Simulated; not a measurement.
**Zr_Be in Be2C (Fm-3m), charge −1**

One charge state (−1) of a substitutional impurity in Be2C (Fm-3m), run in a cell of 81 host atoms with 1 Be taken out and 1 Zr put in.

Program: an electronic-structure code. Level of theory: plane-wave PAW DFT, PBE and HSE06; relaxation and single points of a defect supercell at fixed charge in a uniform background. Results are calculated unless marked as measured.

This is a report of a sequence of runs, with most program output left out.

In doubt: the hybrid run may have settled on a false gap or state (step 4), so the values of those runs are not to be relied on; a hybrid run on one k-point (step 4), which bears on gaps, levels and energies.

## 1. The structure

The cell holds 81 atoms: 53 Be, 27 C and 1 Zr. Its edges and angles: a = 9.135 Å, b = 9.135 Å, c = 9.135 Å, α = 60.0°, β = 60.0°, γ = 60.0°. It derives from Be2C (space group Fm-3m). Nearest the centre at fractional (0.417, 0.417, 0.417): Zr41 at 0.00 Å, C51 at 1.86 Å, C69 at 1.86 Å, C45 at 1.86 Å, C42 at 1.86 Å, Be13 at 2.15 Å, Be31 at 2.15 Å, Be37 at 2.15 Å. The cell carries charge −1.

Screening for the image-charge correction: ε∞ = 6.97, ε0 = 14.34, computed on the host (DFPT, PBEsol).

The cell's shortest repeat is 9.1 Å.

The total moment is held at 1 μB.

## 2. Geometry, PBE

Each atom starts 0.05 Å or so off its site in a random direction: a symmetric start keeps its symmetry, and would miss off-centre moves and Jahn–Teller distortions. Forces are taken at the zone centre alone. The cell holds 1 electron more than the neutral one, with a uniform background that keeps it neutral on the whole. The electron count is odd, so at least one spin is unpaired; this run locks the moment at 1 μB.

qm1_M1.relax/input.yaml

```yaml
crystal:
  lattice:
    - [0.0, 2.15303083, 2.15303083]
    - [2.15303083, 0.0, 2.15303083]
    - [2.15303083, 2.15303083, 0.0]
  atoms:
    - { symbol: Be, position: [0.75, 0.75, 0.75] }
    - { symbol: Be, position: [0.25, 0.25, 0.25] }
    - { symbol: C, position: [0.0, 0.0, 0.0] }
  supercell: [3, 3, 3]
  defects: [{ substitution: { at: 40, symbol: Zr } }]
total_charge: -1
basis:
  ecutwfc: 420
  xc_grid: 2
hamiltonian:
  xc: pbe
kpoints:
  mp_grid: { grid: [1, 1, 1] }
magnetization:
  spin_polarized: true
  initial_magnetization: 1
  spin_locking: { lock_magnetization: hard }
scf:
  occupations: { method: fixed }
  max_iter: 60
output:
  forces: true
  charged_corrections:
    epsilon: 6.97
    static_epsilon: 14.34
    defect_position: [0.416667, 0.416667, 0.416667]
relax:
  f_tol: 0.02
  max_steps: 60
  random_displacement: { amplitude: 0.05, seed: 783 }
checkpoint:
  write: "../qm1_M1.relax.run"
  compress: false
  write_wavefunctions: true
  write_every: 100000
```

Command:

```bash
dft run input.yaml --threads 32 --pin off --max-ram 131891MiB --backend cuda --events-out ev --progress --plain --runs-dir out
```

Run time: 8.1 s. Hardware: 1 × NVIDIA GB200 with 32 threads of Arm Neoverse V2, shared host; peak memory 1.3 GiB.

The steps of the relaxation:

| step | energy less that of the first step (eV) | largest force component (eV/Å) |
| --- | --- | --- |
| 1 | 0.0000 | 5.1185 |
| 2 | -4.3178 | 2.0619 |
| 3 | -5.9830 | 0.7675 |
| 4 | -6.2699 | 0.2857 |
| 5 | -6.3003 | 0.6028 |
| 6 | -6.3855 | 0.1391 |
| 7 | -6.4270 | 0.3349 |
| 8 | -6.4498 | 0.0812 |
| 9 | -6.4527 | 0.0342 |
| 10 | -6.4466 | 0.0988 |
| 11 | -6.4535 | 0.0240 |
| 12 | -6.4537 | 0.0095 |

Relaxation step 10 was tried and not accepted.

The atoms that moved most (Å, from the sites as typed, ahead of the random displacement, the mean shift of all atoms taken out):

| atom | dx | dy | dz | length |
| --- | --- | --- | --- | --- |
| Be28 | -0.299 | 0.321 | 0.273 | 0.516 |
| Be10 | -0.255 | -0.309 | -0.307 | 0.505 |
| Be37 | 0.294 | -0.226 | 0.293 | 0.473 |
| C42 | -0.044 | -0.222 | -0.237 | 0.328 |
| C69 | -0.203 | 0.234 | 0.041 | 0.312 |
| C51 | 0.220 | -0.025 | 0.219 | 0.311 |
| Zr41 | -0.138 | -0.134 | 0.103 | 0.218 |
| Be38 | -0.069 | 0.103 | -0.094 | 0.156 |

The largest force component ends at 0.0095 eV/Å, within the tolerance of 0.02 eV/Å. The energy fell by 6.45 eV, counted from the randomly displaced start.

Neighbours of Zr41 at the end:

| atom | distance (Å) |
| --- | --- |
| C42 | 2.082 |
| C51 | 2.101 |
| C69 | 2.102 |
| C45 | 2.163 |
| Be28 | 2.364 |
| Be10 | 2.367 |
| Be37 | 2.384 |
| Be13 | 2.392 |
| Be4 | 2.398 |
| Be31 | 2.398 |

## 3. Single point on the relaxed structure

This run also reports how far each state near the gap is spread, and the spin density at the nuclei.

qm1_M1.semi/input.yaml

```yaml
crystal:
  checkpoint: "../qm1_M1.relax.run"
  host: checkpoint
total_charge: -1
basis:
  ecutwfc: 420
  xc_grid: 2
hamiltonian:
  xc: pbe
kpoints:
  mp_grid: { grid: [1, 1, 1] }
magnetization:
  spin_polarized: true
  initial_magnetization: 1
  spin_locking: { lock_magnetization: hard }
scf:
  occupations: { method: fixed }
  max_iter: 60
output:
  forces: true
  charged_corrections:
    epsilon: 6.97
    static_epsilon: 14.34
    defect_position: [0.416667, 0.416667, 0.416667]
  eigenvalues: true
  eigenstates: { localisation: true }
  efg: {}
checkpoint:
  read: "../qm1_M1.relax.run"
  write: "../qm1_M1.semi.run"
  compress: false
  write_wavefunctions: false
  write_every: 100000
```

The job ended after 2.7 s (1 × NVIDIA GB200 with 32 threads; peak memory 1.8 GiB).

From eigenstates.tsv, first k-point; energies on the run's zero. The participation number counts the atoms that a state is spread over, of 81; bands count from 0.

| spin | band | energy (eV) | occupation | participation | largest share on | share |
| --- | --- | --- | --- | --- | --- | --- |
| down | 107 | 9.018 | 1.00 | 35.8 | C51 | 0.08 |
| down | 108 | 9.059 | 1.00 | 32.5 | C42 | 0.10 |
| down | 109 | 10.125 | 1.00 | 45.1 | C54 | 0.04 |
| down | 110 | 10.137 | 1.00 | 45.0 | C81 | 0.04 |
| down | 111 | 10.208 | 1.00 | 44.9 | C24 | 0.03 |
| down | 112 | 11.585 | 1.00 | 18.5 | Zr41 | 0.17 |
| down | 113 | 11.764 | 0.00 | 19.0 | Zr41 | 0.17 |
| down | 114 | 12.425 | 0.00 | 39.8 | Zr41 | 0.11 |
| down | 115 | 12.454 | 0.00 | 41.8 | Zr41 | 0.10 |
| down | 116 | 12.490 | 0.00 | 45.4 | Zr41 | 0.09 |
| down | 117 | 12.597 | 0.00 | 68.8 | Zr41 | 0.03 |
| up | 108 | 9.040 | 1.00 | 33.6 | C42 | 0.09 |
| up | 109 | 10.113 | 1.00 | 45.0 | C81 | 0.04 |
| up | 110 | 10.118 | 1.00 | 45.3 | C18 | 0.04 |
| up | 111 | 10.200 | 1.00 | 44.8 | C24 | 0.03 |
| up | 112 | 11.373 | 1.00 | 16.0 | Zr41 | 0.20 |
| up | 113 | 11.488 | 1.00 | 18.0 | Zr41 | 0.18 |
| up | 114 | 12.352 | 0.00 | 36.2 | Zr41 | 0.12 |
| up | 115 | 12.370 | 0.00 | 36.5 | Zr41 | 0.12 |
| up | 116 | 12.418 | 0.00 | 40.8 | Zr41 | 0.11 |
| up | 117 | 12.574 | 0.00 | 69.8 | Zr41 | 0.03 |
| up | 118 | 12.902 | 0.00 | 61.8 | Zr41 | 0.05 |

Under PBE at the zone centre alone, the highest filled state is spin down, spread over 18 of 81 atoms, and the lowest empty one, 0.18 eV above it, is spin down, spread over 19 of 81 atoms.

The largest moments in the atoms' spheres: Zr41 0.13, Be37 0.04, Be10 0.03, C39 0.01, Be4 0.01, C6 0.01 μB.

Contact couplings A = (2/3) μ0 ge μB gN μN ρs / (2S h), for each element's most abundant magnetic isotope:

| atom | isotope | distance from the centre (Å) | contact spin density (e/Å³) | A (MHz) |
| --- | --- | --- | --- | --- |
| C39 | 13C | 4.67 | 0.453 | 75.4 |
| C6 | 13C | 4.64 | 0.239 | 39.8 |
| C12 | 13C | 4.68 | 0.177 | 29.5 |
| C63 | 13C | 3.61 | 0.153 | 25.5 |
| C78 | 13C | 3.61 | 0.150 | 25.0 |
| Zr41 | 91Zr | 0.22 | -0.393 | 24.3 |
| C33 | 13C | 4.65 | 0.143 | 23.9 |
| C18 | 13C | 3.61 | 0.121 | 20.2 |
| C42 | 13C | 2.16 | -0.0714 | -11.9 |
| C60 | 13C | 3.60 | 0.0694 | 11.6 |

## 4. Levels and charges at this geometry, HSE06

Exact exchange opens the gap and lessens the self-interaction that spreads bound carriers; this run is a single point, since a relaxation would cost many times more. This run also reports how far each state near the gap is spread, and the spin density at the nuclei.

qm1_M1.hyb/input.yaml, as its differences from qm1_M1.semi/input.yaml of step 3:

```diff
@@ -8,3 +8,3 @@
 hamiltonian:
-  xc: pbe
+  xc: hse06
 kpoints:
@@ -29,3 +29,3 @@
   read: "../qm1_M1.relax.run"
-  write: "../qm1_M1.semi.run"
+  write: "../qm1_M1.hyb.run"
   compress: false
```

The job ended after 9.5 s (1 × NVIDIA GB200 with 32 threads; peak memory 2.2 GiB; 86 s of CPU time).

Under HSE06 at the zone centre alone the largest force component on this structure is 0.17 eV/Å, so it isn't at rest in these settings.

Under HSE06 at the zone centre alone, the highest filled state is spin down, spread over 17 of 81 atoms, and the lowest empty one, 0.74 eV above it, is spin down, spread over 22 of 81 atoms.

The largest moments in the atoms' spheres: Zr41 0.15, Be10 0.04, Be37 0.04, C39 0.01, Be28 -0.01, C6 0.01 μB.

Contact couplings A = (2/3) μ0 ge μB gN μN ρs / (2S h), for each element's most abundant magnetic isotope:

| atom | isotope | distance from the centre (Å) | contact spin density (e/Å³) | A (MHz) |
| --- | --- | --- | --- | --- |
| C39 | 13C | 4.67 | 0.406 | 67.6 |
| C6 | 13C | 4.64 | 0.223 | 37.1 |
| Zr41 | 91Zr | 0.22 | -0.500 | 30.9 |
| C12 | 13C | 4.68 | 0.147 | 24.5 |
| C33 | 13C | 4.65 | 0.141 | 23.5 |

## 5. Results

- charge: −1
- total moment: 1.00 μB, locked in the input
- energy gained in the first finished relaxation of this state as set up: 6.45 eV, from the randomly displaced start
- largest displacement from the ideal sites (PBE): 0.52 Å
- neighbours of Zr41 (PBE): C 2.08, C 2.10, C 2.10, C 2.16, Be 2.36, Be 2.37, Be 2.38, Be 2.39, Be 2.40, Be 2.40 Å
- move of Zr41 off its site: 0.22 Å
- highest filled state at the first k-point (PBE, zone centre alone): spin down, spread over 18 of 81 atoms
- lowest empty state at the first k-point (PBE, zone centre alone): 0.18 eV above it, spin down, spread over 19 of 81 atoms
- largest moment in an atom's sphere (PBE, zone centre alone): 0.13 μB on Zr41, 0.2 Å from the centre
- largest contact hyperfine coupling (PBE, zone centre alone): 75 MHz (13C, C39)
- highest filled state at the first k-point (HSE06, zone centre alone): spin down, spread over 17 of 81 atoms
- lowest empty state at the first k-point (HSE06, zone centre alone): 0.74 eV above it, spin down, spread over 22 of 81 atoms
- largest moment in an atom's sphere (HSE06, zone centre alone): 0.15 μB on Zr41, 0.2 Å from the centre

In words: At charge −1 the cell relaxes by 6.45 eV from its start (a figure that depends in part on that start) in its first finished relaxation; after the last one (PBE) atoms stand up to 0.52 Å from the ideal sites; at the first k-point (PBE, zone centre alone) the highest filled state is spread over 18 of 81 atoms and the lowest empty one lies 0.18 eV above it. The energy fell by 6.454 eV from the randomly displaced start; against the sites as typed, Be28 ends farthest off, by 0.52 Å, once the mean shift is taken out. What this leaves open (PBE results): sampling at the zone centre alone can move energies of charged and open-shell states by tenths of an eV or more in cells of this size; PBE makes the gap too small and tends to spread out bound carriers.

[Logs are printed without paths, hosts, clocks, repeated set-up lines and the standing remarks that a program may print on its own settings, such as how far it seeks lower states.]

[Hosts, paths, dates, database ids (printed as entryN), source tags and the programs' standing remarks are cut or masked in the printed files.]

[A defect's name tells the site on which it was built; relaxed atoms can leave that site.]

[For some hosts the program warned that the k-mesh of the response run may be too coarse for force constants and the static dielectric constant; such warnings are not shown here.]
